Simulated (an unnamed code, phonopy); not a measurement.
## Cu (Copper): energy less the reference against volume, fitted and tested on a withheld row

System: Cu (Copper), 1 Cu in the cell, space group Fm-3m. From the study “Grüneisen parameters and expansion of Cu (Copper, Fm-3m)”.

Method: DFT LDA, scalar-relativistic, plane waves, PAW; PAW set soft_1 (unnamed code). Settings shared by all rows: cutoff 420 eV. The q-mesh is coarse, and the expansion can converge slowly with it.

Results; the value marked ? is withheld:

```
volume (Å³/atom)  energy less the reference (meV/atom)
          10.558                                  6.09
          10.721                                  1.47
          10.885                                  0.00
          11.048                                     ?
          11.211                                  5.44
          11.429                                 14.52
```

**Question.** Choose a law, fit it, and give the withheld energy less the reference (volume = 11.048 Å³/atom).

**Law.** Energy against volume follows the Birch–Murnaghan form, which is a polynomial in the Eulerian strain: second order (which fixes B′ at 4), a parabola in t = (V/11.048)^(−2/3) − 1. In symbols, E = c0 + c1 t + c2 t², with energy less the reference in meV/atom.

**Fit.** Least squares on 5 rows gives c0 = 1.3829, c1 = -276.626 and c2 = 13974.2.

```
volume (Å³/atom)           t  computed     fit  computed − fit
          10.558    0.030706      6.09   6.064           0.026
          10.721    0.020232      1.47   1.506          -0.036
          10.885   0.0099584      0.00   0.014          -0.014
          11.211  -0.0097165      5.44   5.390           0.050
          11.429    -0.02235     14.52  14.545          -0.025
```

The slope vanishes at t = 0.009898, so the minimum lies at V = 11.048 × (1 + t)^(−3/2) = 10.89 Å³/atom. There B = V d²E/dV² = (4/9)(1 + t)² (d²E/dt²) / V = 186 GPa.

**Prediction.** At volume = 11.048 Å³/atom, t = 0, so the law predicts 1.383 meV/atom. The computed value is 1.41 meV/atom, 0.027 above the prediction. The row lies between fitted rows, so this is an interpolation. The miss is about equal to the rms residual of the fit, 0.033.

Wall times in the study that this comes from, which may hold more runs than are used here (unnamed code, LDA, Cu, 1 atom, cutoff 420 eV), all on 8 threads of Arm Neoverse V1, shared host:

| run | k-mesh | q-mesh | runs | wall time |
| --- | --- | --- | --- | --- |
| SCF | 8×8×8 | – | 1 | 0.82 s |
| cell relaxation | 10×10×10 | – | 1 | 1 s |
| cell relaxation | 20×20×20 | – | 2 | 1.2 to 1.9 s each |
| DFPT phonons | 20×20×20 | 4×4×4 | 6 | 89 to 94 s each |
| SCF | 20×20×20 | – | 5 | 0.58 to 1.3 s each |

[Logs are printed without paths, hosts, clocks, repeated set-up lines and the standing remarks that a program may print on its own settings, such as how far it seeks lower states.]

[Hosts, paths, dates, database ids (printed as entryN), source tags and the programs' standing remarks are cut or masked in the printed files.]

[A step with changed settings may run another functional than the one named; its input shows which.]
